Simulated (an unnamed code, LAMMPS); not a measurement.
# Settings and their price: free surface of ionic liquid triethylsulfonium acetate with Li salt at 300 K (95 atoms)

The cell holds 95 atoms: 26 C, 3 S, 57 H, 8 O and 1 Li. Its edges and angles: a = 9.537 Å, b = 9.537 Å, c = 22.261 Å, α = 90.0°, β = 90.0°, γ = 90.0°. 3 triethylsulfonium, 4 acetate, 1 Li+ placed at random, at 1.07 g/cm³, as a film with 12 Å of vacuum; overlaps pushed apart, then 10 ps at 340 K with Joung-Cheatham ions (J. Phys. Chem. B 112, 9020 (2008)); MMFF94 bonds, angles, torsions, charges and radii (Halgren, J. Comput. Chem. 17, 490 (1996)) in harmonic and 12-6 forms; charges of ions scaled by 0.8. Snapshot after 30 ps at 300 K and fixed volume. Vacuum lies along c.

Geometry: as in the input.

Reference run: Kohn-Sham DFT, PBE+D4, PAW (set soft_2), plane waves (unnamed code), cutoff 420 eV, Γ point, fixed occupations.

| Property | Result |
| --- | --- |
| r.m.s. force component | 0.9544 eV/Å |
| gap (highest filled to lowest empty level) | 0.241 eV |
| SCF cycles | 11 |
| time | 6.1 min on 4 threads of Arm Neoverse V1, shared host |

Q: Estimate how much each variant changes the results, and its time and memory.
- functional LDA (no dispersion)
- cutoff 350 eV
- accuracy high
- functional r2SCAN+D4 (500 eV)
- cutoff 300 eV
- r2SCAN+rVV10 (500 eV)
- k-mesh 2×2×1
- basis.ecutwfc = "800 eV", scf.algorithm = "direct_min" and scf.n_extra_bands = 4

Each row is set against the plane-wave reference (Kohn-Sham DFT, PBE+D4, PAW (set soft_2), plane waves; r.m.s. force component 0.954 eV/Å). Energies are set beside the reference only for runs with its functional, potentials and electron count. Times are for 4 threads of Arm Neoverse V1, shared host. The reference's time includes Bader charges and grids, which some other runs skip.

```tsv
run	Δ force, r.m.s. (meV/Å)	share of r.m.s. force (%)	Δ energy (meV/atom)	Δ gap (eV)	cycles	time	host memory (GiB)
reference	-	-	-	-	11	6.1 min	1.7
functional LDA (no dispersion)	241	25.3	-	0.114	11	18 s	1.5
cutoff 350 eV	25.5	2.67	20.9	0.0046	11	14 s	1.4
accuracy high	0.001	1.0e-4	0	0	11	21 s	1.9
functional r2SCAN+D4 (500 eV)	164	17.2	-	0.427	10	68 s	5.0
cutoff 300 eV	77.8	8.16	96.1	0.0123	10	12 s	1.2
r2SCAN+rVV10 (500 eV)	152	16.0	-	0.445	10	3.2 min	6.5
k-mesh 2×2×1	4.09	0.428	0.151	-0.0271	11	70 s	6.5
basis.ecutwfc = "800 eV", scf.algorithm = "direct_min" and scf.n_extra_bands = 4	5.51	0.578	-3.22	-1.0e-4	8	98 s	3.2
```

Accuracy high had no effect here: forces stay within 0.002 meV/Å and the energy within 0.002 meV/atom. Among the changes of functional, dispersion, potentials or spin set against this reference, functional LDA (no dispersion) moves the forces most, by 241 meV/Å r.m.s. (25 %). Among numerical settings that move the forces the force difference runs from 4.1 meV/Å (k-mesh 2×2×1) to 78 meV/Å (cutoff 300 eV). 

[Logs are printed without paths, hosts, clocks, repeated set-up lines and the standing remarks that a program may print on its own settings, such as how far it seeks lower states.]

[Hosts, paths, dates, database ids (printed as entryN), source tags and the programs' standing remarks are cut or masked in the printed files.]

[The MMFF94 radii named for the starting cell were scaled by 0.96; in molecules described by MMFF94, hydrogen bound to N, O or S took a small fixed 12-6 site in their place.]
